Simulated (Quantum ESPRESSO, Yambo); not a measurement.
RbCl (Pm-3m), treated twice.

Symmetry: Pm-3m, No. 221, cubic system. Conventional cell: a = 3.936 Å, b = 3.936 Å, c = 3.936 Å, α = 90.00°, β = 90.00°, γ = 90.00°. Rb has 8 Cl at 3.41 Å nearest. Nearest to Cl lie 8 Rb at 3.41 Å. Farther neighbours and most contacts between anions are not listed.

```xyz
2
Lattice="3.9360 0.0000 0.0000 0.0000 3.9360 0.0000 0.0000 0.0000 3.9360" Properties=species:S:1:pos:R:3 pbc="T T T"
Rb    0.0000    0.0000    0.0000
Cl    1.9680    1.9680    1.9680
```

The cell and positions are those that the Materials Project relaxed with its own functionals (PBE, PBE+U or r2SCAN), kept fixed. This is not the form that RbCl usually takes at ambient conditions.

The first (Yambo, G0W0 on LDA, norm-conserving files, 4×4×4 mesh, 97 bands, screening to 122.5 eV, Godby-Needs plasmon pole) moved the gap on the mesh from 4.52 eV to 7.54 eV.

Question: What gap does the second give (Yambo, evGW0 on LDA, norm-conserving files, 4×4×4 mesh, 97 bands, screening to 122.5 eV, Godby-Needs plasmon pole, carried to self-consistency)?

7.84 eV, that is +0.30 eV from the first. Updating the levels in G widens the gap a little.

The 4×4×4 mesh is coarse for this cell, which bears on the long-range parts of exchange and screening.

The many-body steps are scalar-relativistic: spin-orbit coupling is not in them.

Measured cost of this study's runs, whether or not they are used above (LDA, RbCl, 2 atoms, cutoff 48 Ry), all on 4 MPI ranks of Arm Neoverse V1, shared host:

| program | run | k-mesh | bands | wall time |
| --- | --- | --- | --- | --- |
| Quantum ESPRESSO's pw.x | SCF | 6×6×6 | – | 3.1 s |
| Quantum ESPRESSO's pw.x | states at fixed density | 4×4×4 | 97 | 6 s |

Each time is that of one step. Some steps read the files of earlier runs, which need not all be listed here.

[Paths, hosts, dates, memory and timing lines, banners, echoed tables and standing remarks are left out of the program output.]

[Logs are printed without paths, hosts, clocks, repeated set-up lines and the standing remarks that a program may print on its own settings, such as how far it seeks lower states.]

[Runs of the session that timed out or met a known fault of the program may be left out.]

[Hosts, paths, dates, database ids (printed as entryN), source tags and the programs' standing remarks are cut or masked in the printed files.]

[This study's Quantum ESPRESSO runs used version 7.5.]
